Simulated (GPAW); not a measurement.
# Magnetic state of Cr2HgS4 from several starts, part 2 of 2

A self-consistent run ends on one state, which hangs on the start. Several orders of Cr2HgS4 are started in GPAW and their energies compared.

GPAW 26.7.0; PBE with U = 3.5 eV on Cr d; plane waves with GPAW's PAW setups, scalar-relativistic.

So far, largest spin moment in the augmentation sphere (μB): step 2 (start 1: ferro ++++) 3.06.

## 3. Start 2: antiferro ++--

An opposed order shows whether the pairs that it reverses prefer unlike signs.

Input file order2.py:

```python
import json
import numpy as np
from ase import Atoms
from ase.parallel import paropen, parprint
from gpaw import GPAW

atoms = Atoms(['Cr', 'Cr', 'Cr', 'Cr', 'Hg', 'Hg', 'S', 'S', 'S', 'S', 'S', 'S', 'S', 'S'],
    cell=[[0.0, 5.15024556, 5.15024556],
         [5.15024556, 0.0, 5.15024556],
         [5.15024556, 5.15024556, 0.0]],
    scaled_positions=[[0.125, 0.125, 0.125],
         [0.625, 0.125, 0.125],
         [0.125, 0.125, 0.625],
         [0.125, 0.625, 0.125],
         [0.5, 0.5, 0.5],
         [0.75, 0.75, 0.75],
         [0.89092551, 0.32722347, 0.89092551],
         [0.35907449, 0.35907449, 0.92277653],
         [0.35907449, 0.35907449, 0.35907449],
         [0.92277653, 0.35907449, 0.35907449],
         [0.89092551, 0.89092551, 0.89092551],
         [0.32722347, 0.89092551, 0.89092551],
         [0.35907449, 0.92277653, 0.35907449],
         [0.89092551, 0.89092551, 0.32722347]],
    pbc=True,
    magmoms=[3.0, 3.0, -3.0, -3.0, 0.0, 0.0, 0.0, 0.0, 0.0, 0.0, 0.0, 0.0, 0.0, 0.0])
atoms.calc = GPAW(mode={'name': 'pw', 'ecut': 550},
    xc='PBE',
    kpts={'size': (6, 6, 6), 'gamma': True},
    occupations={'name': 'fermi-dirac', 'width': 0.1},
    convergence={'density': 1e-05, 'energy': 1e-05},
    maxiter=200,
    setups={'Cr': ':d,3.5'},
    txt='order2.txt')
e = atoms.get_potential_energy(force_consistent=True)
res = {'free_energy': e, 'energy_sigma0': atoms.get_potential_energy(), 'fermi_energy': atoms.calc.get_fermi_level()}
res['moments'] = atoms.get_magnetic_moments().tolist()
res['total'] = atoms.get_magnetic_moment()
parprint('site moments (muB):', np.round(res['moments'], 3))
parprint(f"total moment: {res['total']:.3f} muB")
parprint(f'free energy: {e:.6f} eV')
atoms.calc.write('order2.gpw')
with paropen('results.json', 'w') as f:
    json.dump(res, f)
```

Started as:

```
> OMP_NUM_THREADS=1 mpirun -n 4 gpaw python order2.py > order2.log
```

Numbers of over 12 decimals in the logs are rounded to 6 here.

The program printed:

```text
site moments (muB): [ 3.007  3.007 -3.007 -3.007 -0.    -0.    -0.036 -0.036  0.036  0.036
  0.036  0.036 -0.036 -0.036]
total moment: -0.000 muB
free energy: -75.644186 eV

--- order2.txt ---
Input parameters:
  mode=PW(ecut=550),
  convergence={'density': 1e-05, 'energy': 1e-05},
  kpts=MonkhorstPack(size=(6, 6, 6), gamma=True),
  maxiter=200,
  occupations=Occupations(name='fermi-dirac', width=0.1),
  setups={'Cr': ':d,3.5'},
  xc=XC(name='PBE')

Diagonalizing LCAO Hamiltonian
Converting LCAO to pw mode

                               S
                      S
                           Hg
                        S
                S
                             S
                     S
                   Hg
                       S

         Cr   S
             Cr

               Cr
       Cr

Atoms  # Å, Bohr magnetons
|    | symbol |        x |        y |        z |    initial magnetic moments |
|----|--------|----------|----------|----------|-----------------------------|
|  0 |     Cr | 1.287561 | 1.287561 | 1.287561 | ( 0.0000,  0.0000,  3.0000) |
|  1 |     Cr | 1.287561 | 3.862684 | 3.862684 | ( 0.0000,  0.0000,  3.0000) |
|  2 |     Cr | 3.862684 | 3.862684 | 1.287561 | ( 0.0000,  0.0000, -3.0000) |
|  3 |     Cr | 3.862684 | 1.287561 | 3.862684 | ( 0.0000,  0.0000, -3.0000) |
|  4 |     Hg | 5.150246 | 5.150246 | 5.150246 | ( 0.0000,  0.0000,  0.0000) |
|  5 |     Hg | 7.725368 | 7.725368 | 7.725368 | ( 0.0000,  0.0000,  0.0000) |
|  6 |      S | 6.273766 | 9.176970 | 6.273766 | ( 0.0000,  0.0000,  0.0000) |
|  7 |      S | 6.601848 | 6.601848 | 3.698644 | ( 0.0000,  0.0000,  0.0000) |
|  8 |      S | 3.698644 | 3.698644 | 3.698644 | ( 0.0000,  0.0000,  0.0000) |
|  9 |      S | 3.698644 | 6.601848 | 6.601848 | ( 0.0000,  0.0000,  0.0000) |
| 10 |      S | 9.176970 | 9.176970 | 9.176970 | ( 0.0000,  0.0000,  0.0000) |
| 11 |      S | 9.176970 | 6.273766 | 6.273766 | ( 0.0000,  0.0000,  0.0000) |
| 12 |      S | 6.601848 | 3.698644 | 6.601848 | ( 0.0000,  0.0000,  0.0000) |
| 13 |      S | 6.273766 | 6.273766 | 9.176970 | ( 0.0000,  0.0000,  0.0000) |

Unit cell  # Å
| periodic |        x |        y |        z |  lengths |    angles |
|----------|----------|----------|----------|----------|-----------|
|      yes | 0.000000 | 5.150246 | 5.150246 | 7.283547 | 60.000000 |
|      yes | 5.150246 | 0.000000 | 5.150246 | 7.283547 | 60.000000 |
|      yes | 5.150246 | 5.150246 | 0.000000 | 7.283547 | 60.000000 |

Number of symmetries: 4

BZ-sampling:
  Number of BZ points: 216
  Number of IBZ points: 46

  Monkhorst-Pack size: [6, 6, 6]
  Monkhorst-Pack shift: [0.083333, 0.083333, 0.083333]

Plane wave coefficients: 8030
Cutoff: 550.0 eV

Spin-components: 2 (collinear spins)
Bands:           69
Projectors:      76
Spin-degeneracy: 1
Datatype:        complex128

Parallelization:
  kpt:    4
  domain: 1
  band:   1

Density:
  Valence electrons: 108.0
  Components: 2
  Grid points: [40 40 40]
  Charge: 0.0  # |e|

Potential:
  Grid points: [40 40 40]

[... setups left out ...]
Reference energy: -1267502.026434  # eV

eigensolver:
  PPCG
  Converge bands: occupied
  niter=2

density mixing:
  MSR1-Mixer
  Pratt-step length: 0.05
  Maximum mixing coefficient: 0.75
  Old densities: 10
  SVD Regularization: 0.005
  Good broyden scale: 1.0
  Trust region scale: 1.0
  Backstep threshold: 4.0
  History deletion threshold: 6.0
  Fourier metric: weight=20.0, sigma=0.015

occupation numbers:
  Fermi-Dirac:
    width: 0.1000  # eV

poisson solver:
  ecut: 4400.0  # eV

xc functional:
  name: PBE with 2 nearest neighbor stencil

convergence criteria:
- Maximum integral of absolute [dens]ity change: 1e-05 electrons / valence electron
- Maximum [total energy] change in last 3 cyles: 1e-05 eV / valence electron
- Maximum integral of absolute [eigenst]ate change: 4e-08 eV^2 / valence electron
maximum number of iterations: 200

SCF iterations
|iter     |      energy | eigst |  dens |  magmom |
|---------|-------------|-------|-------|---------|
|iter:   1|  -74.488712 | +0.36 |       |  +0.0000|
|iter:   2|  -72.387023 | -0.91 | -0.81 |  -0.0000|
|iter:   3|  -72.387385 | -0.64 | -0.89 |  +0.0000|
|iter:   4|  -74.774643 | -1.23 | -1.11 |  +0.0000|
|iter:   5|  -75.569680 | -1.72 | -1.50 |  -0.0000|
|iter:   6|  -75.623767 | -2.53 | -2.09 |  -0.0000|
|iter:   7|  -75.636265 | -3.16 | -2.51 |  -0.0000|
|iter:   8|  -75.641008 | -3.61 | -2.62 |  +0.0000|
|iter:   9|  -75.643353 | -3.83 | -2.91 |  -0.0000|
|iter:  10|  -75.643639 | -4.36 | -3.29 |  +0.0000|
|iter:  11|  -75.643673c| -4.94 | -3.85 |  -0.0000|
|iter:  12|  -75.643683c| -5.43 | -4.03 |  +0.0000|
|iter:  13|  -75.643686c| -5.82 | -4.29 |  -0.0000|
|iter:  14|  -75.643689c| -6.21 | -4.42 |  -0.0000|
|iter:  15|  -75.643690c| -6.62 | -4.77 |  -0.0000|
|iter:  16|  -75.643691c| -6.99 | -5.21c|  -0.0000|
|iter:  17|  -75.643691c| -7.37 | -5.26c|  -0.0000|
|iter:  18|  -75.643691c| -7.53c| -5.76c|  -0.0000|

Converged in 18 steps
Energy contributions relative to reference atoms: (reference = -1267502.026434)

Energy contributions:
  Kinetic:          99.219304
  Coulomb:        -101.349882
  Zero:             -3.450101
  External:          0.000000
  Xc:              -70.062517
  Entropy:          -0.000991
  Spinorbit:         0.000000
  ----------------------------
  Free energy:     -75.644186
  Extrapolated:    -75.643691

dipole moment: (21.251799, 21.251804, 21.251804)  # |e|*Ang

Total magnetic moment: (0.000000, 0.000000, -0.000000)

Local magnetic moments
|        x |        y |         z |
|----------|----------|-----------|
| 0.000000 | 0.000000 |  3.006507 |  # Cr   0
| 0.000000 | 0.000000 |  3.006507 |  # Cr   1
| 0.000000 | 0.000000 | -3.006508 |  # Cr   2
| 0.000000 | 0.000000 | -3.006508 |  # Cr   3
| 0.000000 | 0.000000 | -0.000000 |  # Hg   4
| 0.000000 | 0.000000 | -0.000000 |  # Hg   5
| 0.000000 | 0.000000 | -0.035657 |  # S    6
| 0.000000 | 0.000000 | -0.035657 |  # S    7
| 0.000000 | 0.000000 |  0.035657 |  # S    8
| 0.000000 | 0.000000 |  0.035657 |  # S    9
| 0.000000 | 0.000000 |  0.035657 |  # S   10
| 0.000000 | 0.000000 |  0.035657 |  # S   11
| 0.000000 | 0.000000 | -0.035657 |  # S   12
| 0.000000 | 0.000000 | -0.035657 |  # S   13

Fermi level: 6.148
Eigenvalues  # (at kpt = [0.000, 0.000, 0.000])
| band index |      eig [eV] | occ [0-1] |      eig [eV] | occ [0-1] |
|------------|---------------|-----------|---------------|-----------|
|          0 |       -57.266 |     1.000 |       -57.266 |     1.000 |
|        ... |               |           |               |           |
|         46 |         3.950 |     1.000 |         3.950 |     1.000 |
|         47 |         3.956 |     1.000 |         3.956 |     1.000 |
|         48 |         4.130 |     1.000 |         4.130 |     1.000 |
|         49 |         4.165 |     1.000 |         4.165 |     1.000 |
|         50 |         4.450 |     1.000 |         4.450 |     1.000 |
|         51 |         5.561 |     0.997 |         5.561 |     0.997 |
|         52 |         5.565 |     0.997 |         5.565 |     0.997 |
|         53 |         5.571 |     0.997 |         5.571 |     0.997 |
|         54 |         6.788 |     0.002 |         6.788 |     0.002 |
|         55 |         7.348 |     0.000 |         7.348 |     0.000 |
|         56 |         7.573 |     0.000 |         7.573 |     0.000 |
|         57 |         7.730 |     0.000 |         7.730 |     0.000 |
|         58 |         7.741 |     0.000 |         7.741 |     0.000 |
|         59 |         7.948 |     0.000 |         7.948 |     0.000 |
|         60 |         8.772 |     0.000 |         8.772 |     0.000 |
|         61 |         9.077 |     0.000 |         9.077 |     0.000 |
|        ... |               |           |               |           |
|         68 |        10.278 |     0.000 |        10.278 |     0.000 |

Gap: 1.089 eV
Transition (v -> c):
  (s=1, k=0, n=53, [0.00, 0.00, 0.00]) -> (s=1, k=12, n=54, [0.00, 0.50, 0.50])
Direct/indirect transitions are different
Direct gap: 1.216 eV
Transition at: (s=1, k=0, n=53, [0.00, 0.00, 0.00])
```

Wall time 7.1 min (4 MPI ranks of Arm Neoverse V2, shared host); peak memory 2.3 GiB.

Spin moment in the augmentation sphere by atom:

| atom | spin moment in the augmentation sphere (μB) |
| --- | --- |
| Cr1 | 3.01 |
| Cr2 | 3.01 |
| Cr3 | -3.01 |
| Cr4 | -3.01 |
| Hg5 | 0.00 |
| Hg6 | 0.00 |
| S7 | -0.04 |
| S8 | -0.04 |
| S9 | 0.04 |
| S10 | 0.04 |
| S11 | 0.04 |
| S12 | 0.04 |
| S13 | -0.04 |
| S14 | -0.04 |

Read from the output:

| Item | Value |
| --- | --- |
| magnetization | 0 μB |
| final state | antiferromagnetic |

It lies 52.4 meV a seeded atom over the first start, and its largest moment is 3.01 μB against 3.06 μB.

## 4. Run 3 (ferri +++-)

Another pattern of signs weighs the neighbour shells otherwise.

order3.py is the script of step 3 with these lines changed:

```diff
@@ -25,3 +25,3 @@
     pbc=True,
-    magmoms=[3.0, 3.0, -3.0, -3.0, 0.0, 0.0, 0.0, 0.0, 0.0, 0.0, 0.0, 0.0, 0.0, 0.0])
+    magmoms=[3.0, 3.0, 3.0, -3.0, 0.0, 0.0, 0.0, 0.0, 0.0, 0.0, 0.0, 0.0, 0.0, 0.0])
 atoms.calc = GPAW(mode={'name': 'pw', 'ecut': 550},
@@ -33,3 +33,3 @@
     setups={'Cr': ':d,3.5'},
-    txt='order2.txt')
+    txt='order3.txt')
 e = atoms.get_potential_energy(force_consistent=True)
@@ -41,3 +41,3 @@
 parprint(f'free energy: {e:.6f} eV')
-atoms.calc.write('order2.gpw')
+atoms.calc.write('order3.gpw')
 with paropen('results.json', 'w') as f:
```

Started as:

```
> OMP_NUM_THREADS=1 mpirun -n 4 gpaw python order3.py > order3.log
```

The program printed:

```text
site moments (muB): [ 3.035e+00  3.035e+00  3.035e+00 -2.977e+00 -1.000e-03 -1.000e-03
 -1.110e-01 -4.100e-02 -4.100e-02 -4.100e-02 -4.100e-02 -4.100e-02
 -1.110e-01 -4.100e-02]
total moment: 6.000 muB
free energy: -75.696616 eV

--- order3.txt ---
Input parameters:
  mode=PW(ecut=550),
  convergence={'density': 1e-05, 'energy': 1e-05},
  kpts=MonkhorstPack(size=(6, 6, 6), gamma=True),
  maxiter=200,
[...]
|         60 |         7.794 |     0.000 |         9.313 |     0.000 |
|         61 |         7.942 |     0.000 |         9.583 |     0.000 |
|        ... |               |           |               |           |
|         72 |        10.393 |     0.000 |        10.859 |     0.000 |

Gap: 0.844 eV
Transition (v -> c):
  (s=0, k=0, n=56, [0.00, 0.00, 0.00]) -> (s=1, k=0, n=51, [0.00, 0.00, 0.00])
No difference between direct/indirect transitions

[key lines of the parts left out:]
Free energy:     -75.696616
Converged in 18 steps
dipole moment: (21.265016, 21.266050, 21.265016)  # |e|*Ang
Fermi level: 6.126
```

Run time: 5.5 min. Hardware: 4 MPI ranks; peak memory 2.1 GiB; 22 min of CPU time.

Spin moment in the augmentation sphere by atom:

| atom | spin moment in the augmentation sphere (μB) |
| --- | --- |
| Cr1 | 3.03 |
| Cr2 | 3.03 |
| Cr3 | 3.03 |
| Cr4 | -2.98 |
| Hg5 | 0.00 |
| Hg6 | 0.00 |
| S7 | -0.11 |
| S8 | -0.04 |
| S9 | -0.04 |
| S10 | -0.04 |
| S11 | -0.04 |
| S12 | -0.04 |
| S13 | -0.11 |
| S14 | -0.04 |

Numbers from this step:

```
magnetization : 6.000 μB
final state   : ferrimagnetic
```

It lies 39.3 meV a seeded atom over the first start, and its largest moment is 3.03 μB against 3.06 μB.

## 5. Run 4 (no spin polarisation)

This run holds no moments, which gives a state to set the others against.

nospin.py is the script of step 4 with these lines changed:

```diff
@@ -24,4 +24,3 @@
          [0.89092551, 0.89092551, 0.32722347]],
-    pbc=True,
-    magmoms=[3.0, 3.0, 3.0, -3.0, 0.0, 0.0, 0.0, 0.0, 0.0, 0.0, 0.0, 0.0, 0.0, 0.0])
+    pbc=True)
 atoms.calc = GPAW(mode={'name': 'pw', 'ecut': 550},
@@ -33,11 +32,7 @@
     setups={'Cr': ':d,3.5'},
-    txt='order3.txt')
+    txt='nospin.txt')
 e = atoms.get_potential_energy(force_consistent=True)
 res = {'free_energy': e, 'energy_sigma0': atoms.get_potential_energy(), 'fermi_energy': atoms.calc.get_fermi_level()}
-res['moments'] = atoms.get_magnetic_moments().tolist()
-res['total'] = atoms.get_magnetic_moment()
-parprint('site moments (muB):', np.round(res['moments'], 3))
-parprint(f"total moment: {res['total']:.3f} muB")
 parprint(f'free energy: {e:.6f} eV')
-atoms.calc.write('order3.gpw')
+atoms.calc.write('nospin.gpw')
 with paropen('results.json', 'w') as f:
```

Started as:

```
> OMP_NUM_THREADS=1 mpirun -n 4 gpaw python nospin.py > nospin.log
```

The program printed:

```text
free energy: -62.433670 eV

--- nospin.txt ---
Input parameters:
  mode=PW(ecut=550),
  convergence={'density': 1e-05, 'energy': 1e-05},
  kpts=MonkhorstPack(size=(6, 6, 6), gamma=True),
  maxiter=200,
  occupations=Occupations(name='fermi-dirac', width=0.1),
  setups={'Cr': ':d,3.5'},
  xc=XC(name='PBE')

Diagonalizing LCAO Hamiltonian
Converting LCAO to pw mode

                               S
[...]
|        ... |               |           |
|         46 |         4.426 |     2.000 |
|         47 |         4.426 |     2.000 |
|         48 |         4.426 |     2.000 |
|         49 |         5.074 |     2.000 |
[...]
|         59 |         6.901 |     0.001 |
|         60 |         7.358 |     0.000 |
|         61 |         7.935 |     0.000 |
|        ... |               |           |
|         68 |         9.255 |     0.000 |

No gap
No difference between direct/indirect transitions

[key lines of the parts left out:]
Free energy:     -62.433670
Converged in 18 steps
dipole moment: (21.706618, 21.706618, 21.706618)  # |e|*Ang
Fermi level: 6.115
```

It took 83 s on 4 MPI ranks; peak memory 1.4 GiB.

Read from the output:

* final state: non-magnetic (no spin polarisation)

It lies 3355 meV a seeded atom over the first start.

## 6. Energies of the orders

These are free energies at a smearing of 0.1 eV, so its entropy term is in the differences. They are divided by the number of seeded atoms, so that cells of unlike size compare.

Orders:

| start | final state | typed order kept | energy over the lowest (meV a seeded atom) | largest site moment (μB) | net moment (μB a primitive cell) | mesh matched | CPU time (s) |
| --- | --- | --- | --- | --- | --- | --- | --- |
| ferro ++++ | ferromagnetic | yes | 0 | 3.062 | 12 | yes | 653.2 |
| antiferro ++-- | antiferromagnetic | yes | 52.44 | 3.007 | 0 | yes | 1715 |
| ferri +++- | ferrimagnetic | yes | 39.33 | 3.035 | 6 | yes | 1318 |
| no spin polarisation | non-magnetic | - | 3355 | 0 | 0 | yes | 333 |

## 7. Outcome

```
lowest state found                      : ferromagnetic (typed ferro ++++)
largest site moment                     : 3.06 μB
next state                              : ferrimagnetic, 39.3 meV a seeded atom higher
run without spin seeds, over the lowest : 3355 meV a seeded atom
```

In words: The lowest state found is ferromagnetic, reached from the start ferro ++++, with moments up to 3.06 μB. The next state costs 39 meV a seeded atom. Under a U a spinless open shell is left with part-filled orbitals, which the U penalises, so its energy is no clean measure of what the moments gain. This is the lowest of 4 finished starts, no proof of the ground state.

[Logs and program files are shortened in this print: banners, set-up blocks, solver, clock and traceback lines can be left out without a mark of their own.]

[Logs are printed without paths, hosts, clocks, repeated set-up lines and the standing remarks that a program may print on its own settings, such as how far it seeks lower states.]

[Hosts, paths, dates, database ids (printed as entryN), source tags and the programs' standing remarks are cut or masked in the printed files.]

[Where a cell is said to come from a database of computed structures, the database is the Materials Project.]
